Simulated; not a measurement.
# Al2O3 (Corundum, R-3c): from the cell to its phonons, part 2 of 2

Aim: the vibrations of Al2O3 (Corundum, R-3c), their spectra, and whether the structure is stable.

DFT PBE, scalar-relativistic, plane waves, PAW; PAW set soft_1.

So far. Step 3 (Tight relaxation): The largest force component left is 0.39 meV/Å and the pressure is 0.007 GPa, within the tolerances set. The cell now holds 8.76 Å³/atom. Step 4 (Modes at Γ): Before it was imposed, the acoustic sum rule was missed by 3.1e-5 eV/Å² and the charge sum rule by 2.0e-5 e. Small misses are needed for a sound result but don't prove that mesh and cutoff are converged. The lowest optical mode is real, 285 cm⁻¹. The relaxed cell has a = 4.808, c = 13.121 Å (conventional setting).

**5. Response at finite wavevector**

Stability and thermal properties need the whole zone. Linear response on a 2×2×2 q mesh gives force constants as far as a supercell of that size would, and the tensors from the zone-centre run are typed in so that the long-range dipole term is interpolated apart.

input.yaml reads:

```yaml
crystal:
  lattice:
    - [2.4039957392, 1.3879475871, 4.3738271545]
    - [-2.4039957392, 1.3879475871, 4.3738271545]
    - [0.0, -2.7758951743, 4.3738271545]
  atoms:
    - { symbol: Al, position: [0.3521250386, 0.3521250386, 0.3521250386] }
    - { symbol: Al, position: [0.1478749614, 0.1478749614, 0.1478749614] }
    - { symbol: Al, position: [0.6478749614, 0.6478749614, 0.6478749614] }
    - { symbol: Al, position: [0.8521250386, 0.8521250386, 0.8521250386] }
    - { symbol: O, position: [0.5561570197, 0.9438429803, 0.25] }
    - { symbol: O, position: [0.25, 0.5561570197, 0.9438429803] }
    - { symbol: O, position: [0.9438429803, 0.25, 0.5561570197] }
    - { symbol: O, position: [0.4438429803, 0.0561570197, 0.75] }
    - { symbol: O, position: [0.75, 0.4438429803, 0.0561570197] }
    - { symbol: O, position: [0.0561570197, 0.75, 0.4438429803] }
kpoints:
  mp_grid: { grid: [6, 6, 6] }
hamiltonian:
  xc: pbe
  pseudopotentials: { kind: paw, paw: { folder: soft_1 } }
scf:
  occupations: { method: fixed }
output:
  eigenvalues: true
phonons:
  method: dfpt
  qmesh: [2, 2, 2]
  temperatures: { t_max: 1000, t_step: 50 }
  qpath:
    path:
      - [[0.0, 0.0, 0.0], [0.5, 0.5, 0.5], [0.76620102, 0.23379898, 0.5]]
      - [[0.5, -0.23379898, 0.23379898], [0.5, 0.0, 0.0], [0.0, 0.0, 0.0], [0.36689949, -0.36689949, 0.0]]
      - [[0.63310051, 0.0, 0.36689949], [0.5, 0.0, 0.5], [0.0, 0.0, 0.0]]
    npoints: 10
  non_analytic_term:
    high_frequency_dielectric_tensor: [[3.2846, 0.0, 0.0], [0.0, 3.2846, 0.0], [0.0, 0.0, 3.2507]]
    born_effective_charges:
      - { species: Al, tensor: [[2.9957, -0.0353, 0.0], [0.0353, 2.9957, 0.0], [0.0, 0.0, 2.9646]] }
      - { species: Al, tensor: [[2.9957, 0.0353, 0.0], [-0.0353, 2.9957, 0.0], [0.0, 0.0, 2.9646]] }
      - { species: Al, tensor: [[2.9957, -0.0353, 0.0], [0.0353, 2.9957, 0.0], [0.0, 0.0, 2.9646]] }
      - { species: Al, tensor: [[2.9957, 0.0353, 0.0], [-0.0353, 2.9957, 0.0], [0.0, 0.0, 2.9646]] }
      - { species: O, tensor: [[-2.0985, 0.0, 0.0], [0.0, -1.8957, 0.2776], [0.0, 0.3741, -1.9764]] }
      - { species: O, tensor: [[-1.9464, 0.0879, -0.2404], [0.0879, -2.0478, -0.1388], [-0.324, -0.187, -1.9764]] }
      - { species: O, tensor: [[-1.9464, -0.0879, 0.2404], [-0.0879, -2.0478, -0.1388], [0.324, -0.187, -1.9764]] }
      - { species: O, tensor: [[-2.0985, 0.0, 0.0], [0.0, -1.8957, 0.2776], [0.0, 0.3741, -1.9764]] }
      - { species: O, tensor: [[-1.9464, 0.0879, -0.2404], [0.0879, -2.0478, -0.1388], [-0.324, -0.187, -1.9764]] }
      - { species: O, tensor: [[-1.9464, -0.0879, 0.2404], [-0.0879, -2.0478, -0.1388], [0.324, -0.187, -1.9764]] }
    source: "zone-centre run at this cell"
```

The run is started by

```sh
dft run input.yaml --threads 4 --pin off --max-ram 15360MiB --backend cpu --events-out ev --progress --plain --runs-dir out
```

Run time: 3.2 min. Hardware: 4 threads of Arm Neoverse V1, shared host; peak memory 1.1 GiB.

This step gave:

- sum-rule residual before enforcement: 1.22e-5 eV/Å²
- lowest frequency on the path: 0 cm⁻¹
- highest frequency on the path or at a solved wavevector: 862.7 cm⁻¹
- mean frequency: 475.2 cm⁻¹
- Debye temperature (second moment): 933 K
- logarithmic mean frequency: 444 cm⁻¹
- lowest mode on the q mesh (acoustic modes at Γ apart): 208.7 cm⁻¹
- zero-point energy per atom: 88.38 meV
- heat capacity at 300 K: 16.41 J/(mol atoms K)
- vibrational entropy at 300 K: 11.14 J/(mol atoms K)

Frequencies (cm⁻¹) solved at each irreducible wavevector; negative means imaginary. Frequencies by wavevector, by row:

```tsv
q in reciprocal lattice units	star	mode 1	mode 2	mode 3	mode 4	mode 28	mode 29	mode 30
0 0 0	1	0	0	0	285.2	713.6	713.6	718.6
0 0 -0.5	3	219	219	234.7	234.7	719.4	792.3	792.3
0 -0.5 -0.5	3	208.7	249.5	266.5	290.9	729.4	734	776.6
-0.5 -0.5 -0.5	1	210.9	210.9	210.9	210.9	662.6	799.1	799.1
```

Interpolated from a 2×2×2 q mesh, with the LO-TO term (at Γ the limit along the path; where Γ stands inside the path, tables give the limit on arrival). Phonon branches along the path, in cm⁻¹:

```tsv
point	branch 1	branch 2	branch 3	branch 4	branch 27	branch 28	branch 29	branch 30
Γ	0	0	0	285	714	714	719	835
halfway	115	115	203	291	701	701	757	826
T	211	211	211	211	663	663	799	799
halfway	220	220	253	253	690	690	785	785
H2	235	235	274	274	725	725	766	766
jump to H0	235	235	274	274	725	725	766	766
halfway	221	221	246	246	718	718	785	785
L	219	219	235	235	719	719	792	792
halfway	116	126	217	266	716	720	734	842
Γ	0	0	0	285	714	714	719	860
halfway	131	157	255	259	713	720	738	837
S0	221	244	253	274	713	734	769	771
jump to S2	221	244	253	274	713	734	769	771
halfway	213	246	266	288	714	732	745	775
F	209	250	266	291	715	729	734	777
halfway	144	152	225	272	702	719	732	830
Γ	0	0	0	285	714	714	719	855
```

The phonon density of states has structure finer than the step of the table below, so its rows give means over 25 cm⁻¹, whole bins alone (the curve runs from 5 to 865 cm⁻¹). Peaks (cm⁻¹: height): 265.0: 0.0516, 305.0: 0.0578, 385.0: 0.0847, 465.0: 0.0826, 525.0: 0.0793, 645.0: 0.0752, 715.0: 0.103.

Tetrahedra on a 16×16×16 mesh, mean over bins of 10 cm-1. Interpolated from a 2×2×2 q mesh. The phonon density of states by wavenumber; means over each step:

```tsv
wavenumber (cm⁻¹)	phonon density of states (1/cm⁻¹/cell)
25	1.6e-4
50	7.0e-4
75	0.00165
100	0.00307
125	0.00508
150	0.00794
175	0.0122
200	0.0212
225	0.0296
250	0.0400
275	0.0438
300	0.0510
325	0.0297
350	0.0593
375	0.0776
400	0.0782
425	0.0614
450	0.0616
475	0.0667
500	0.0696
525	0.0690
550	0.0523
575	0.0482
600	0.0436
625	0.0453
650	0.0534
675	0.0114
700	0.0323
725	0.0491
750	0.0195
775	0.0253
800	0.0165
825	0.00999
850	0.00343
```

The partial phonon density of states has structure finer than the step of the table below, so its rows give means over 20 cm⁻¹, whole bins alone (the curve runs from -10 to 895 cm⁻¹). Peaks (cm⁻¹: height): Al 263.2: 0.0376, 297.4: 0.0389, 394.1: 0.0367, 507.9: 0.0277, 775.5: 0.00788; O 388.4: 0.0495, 462.4: 0.0504, 644.5: 0.0571, 718.5: 0.0700.

Phonopy on the run's constants, 15x15x15 mesh, Gaussian sigma 6.5 cm-1. Interpolated from a 2×2×2 q mesh. The partial phonon density of states by wavenumber; means over each step; values in 1/cm⁻¹/cell:

```tsv
wavenumber (cm⁻¹)	Al	O
0	2.1e-5	1.9e-5
20	5.5e-5	4.5e-5
40	2.4e-4	2.1e-4
60	6.4e-4	5.5e-4
80	9.7e-4	8.2e-4
100	0.00173	0.00142
120	0.00261	0.00207
140	0.00381	0.00289
160	0.00548	0.00390
180	0.00790	0.00519
200	0.0131	0.00761
220	0.0196	0.00976
240	0.0228	0.0101
260	0.0344	0.0115
280	0.0334	0.0107
300	0.0366	0.0141
320	0.0206	0.0109
340	0.0206	0.0220
360	0.0287	0.0428
380	0.0330	0.0465
400	0.0350	0.0436
420	0.0280	0.0351
440	0.0227	0.0350
460	0.0229	0.0458
480	0.0233	0.0409
500	0.0269	0.0439
520	0.0272	0.0439
540	0.0220	0.0353
560	0.0181	0.0312
580	0.0147	0.0329
600	0.00993	0.0337
620	0.00750	0.0359
640	0.00851	0.0497
660	0.00611	0.0276
680	0.00150	0.00789
700	0.00244	0.0276
720	0.00587	0.0550
740	0.00397	0.0163
760	0.00598	0.0171
780	0.00742	0.0168
800	0.00591	0.0105
820	0.00449	0.00673
840	0.00262	0.00353
860	6.0e-4	7.6e-4
880	1.1e-5	1.5e-5
```

Harmonic thermodynamic functions per atom, from the density of states. Interpolated from a 2×2×2 q mesh. Thermodynamic functions, by row:

```tsv
T (K)	F_vib (meV/atom)	S (J/mol-atom/K)	C_V (J/mol-atom/K)
0	88.38	0	0
50	88.36	0.106	0.366
100	88.12	1.017	2.976
200	84.93	5.566	10.96
300	76.26	11.14	16.41
400	61.98	16.32	19.43
500	42.66	20.86	21.16
600	18.94	24.82	22.21
700	-8.62	28.29	22.88
800	-39.57	31.38	23.34
900	-73.55	34.15	23.66
1000	-110.3	36.65	23.9
```

Harmonic mean-square displacement, third of the trace. Interpolated from a 2×2×2 q mesh. Mean square displacements, by row:

```tsv
T (K)	Al1 U_eq (Å²)	Al2 U_eq (Å²)	Al3 U_eq (Å²)	Al4 U_eq (Å²)	O5 U_eq (Å²)	O6 U_eq (Å²)	O7 U_eq (Å²)	O8 U_eq (Å²)	O9 U_eq (Å²)	O10 U_eq (Å²)
0	0.00177	0.00177	0.00177	0.00177	0.00232	0.00232	0.00232	0.00232	0.00232	0.00232
100	0.00191	0.00191	0.00191	0.00191	0.00243	0.00243	0.00243	0.00243	0.00243	0.00243
300	0.00309	0.00309	0.00309	0.00309	0.00347	0.00347	0.00347	0.00347	0.00347	0.00347
600	0.0055	0.0055	0.0055	0.0055	0.00582	0.00582	0.00582	0.00582	0.00582	0.00582
```

Symmetry leaves 4 wavevectors to solve. The lowest mode among them, the acoustic zeros apart, lies at q = (0, -0.5, -0.5) and is real, 209 cm⁻¹.

**6. What came out**

```json
{"space group after relaxation (within 0.01 Å)": "R-3c", "volume per atom": "8.76 Å³", "gap on the k-mesh": "5.86 eV", "highest optical mode at the zone centre (no LO-TO term)": "719 cm⁻¹", "top of the zone-centre spectrum with the field": "863 cm⁻¹", "lowest optical zone-centre mode": "285 cm⁻¹", "mean high-frequency dielectric constant": "3.27", "mean static dielectric constant": "10.9", "largest Born charge (third of the trace)": "2.99 e", "lowest mode on the q mesh (acoustic modes at Γ apart)": "209 cm⁻¹", "highest frequency on the path or at a solved wavevector": "863 cm⁻¹", "zero-point energy per atom": "88.4 meV", "heat capacity at 300 K": "16.4 J/(mol atoms K)", "vibrational entropy at 300 K": "11.1 J/(mol atoms K)", "Debye temperature (second moment)": "933 K", "imaginary modes on the 2×2×2 q mesh": "none"}
```

In words: The structure is a minimum as far as tested: no mode is imaginary at the 4 irreducible wavevectors of the 2×2×2 mesh, and the softest away from the acoustic zeros lies at 209 cm⁻¹. Without the field, the optical modes at Γ span 285 to 719 cm⁻¹. The highest mode in this list at Γ, 718.6 cm⁻¹, is mostly motion of O (98 % of the kinetic energy). With the macroscopic field of the longitudinal modes the top of the zone-centre spectrum lies at 863 cm⁻¹, against 719 cm⁻¹ without it. Lattice motion raises the mean dielectric constant from 3.273 to 10.92. The strongest infrared line is at 538 cm⁻¹. The program warns that the interpolation holds no quadrupole term, so branches close to Γ can be off in this crystal. These are harmonic frequencies at zero temperature: anharmonic shifts, linewidths and thermal expansion are left out.

Comparison with the measured values:

| quantity | measured | PBE, PAW; PAW set soft_1 |
| --- | --- | --- |
| lattice constant a (Å) | 4.7586 | 4.808 (+1.0 %) |
| lattice constant c (Å) | 12.9903 | 13.121 (+1.0 %) |
| band gap (least gap) (eV) | 8.7 | 5.86 (-2.84 eV) |
| infrared mode, Eu(1) TO, planar mode (cm⁻¹) | 385 | 363 (-5.6 %) |
| infrared mode, Eu(2) TO, planar mode (cm⁻¹) | 440 | 415 (-5.7 %) |
| infrared mode, Eu(3) TO, planar mode (cm⁻¹) | 570 | 538 (-5.6 %) |
| infrared mode, Eu(4) TO, planar mode (cm⁻¹) | 633 | 602 (-4.9 %) |

Measured values from arxiv:2211.11873 (2022), pmc:5906618 (2018) and arxiv:1905.08660 (2019).

**Verdict.** Measured modes were matched to the nearest mode of that symmetry; at PBE, PAW; PAW set soft_1, 4 of them have a partner, and the computed frequencies miss them by 5.5 % on average (mean signed -5.5 %), which is fair agreement. The lattice constant a is off by +1.0 %: fair agreement. The lattice constant c is off by +1.0 %: fair agreement. The band gap is off by -2.84 eV: a clear miss. Local and semilocal functionals usually give gaps below the measured ones. An optical gap can lie under the band gap by the exciton's binding. Zero-point and thermal motion shift the measured gap. The grades are ours: good and fair within 0.7 and 1.5 % for the lattice constant a, 0.8 and 2 % for the lattice constant c and 3 and 7 % for the infrared mode. Zero-point motion and thermal expansion are not in the computed lattice constants and infrared mode. As a rule both would widen the computed cell, so the excess over experiment is if anything larger than shown.

[Logs are printed without paths, hosts, clocks, repeated set-up lines and the standing remarks that a program may print on its own settings, such as how far it seeks lower states.]

[Hosts, paths, dates, database ids (printed as entryN), source tags and the programs' standing remarks are cut or masked in the printed files.]
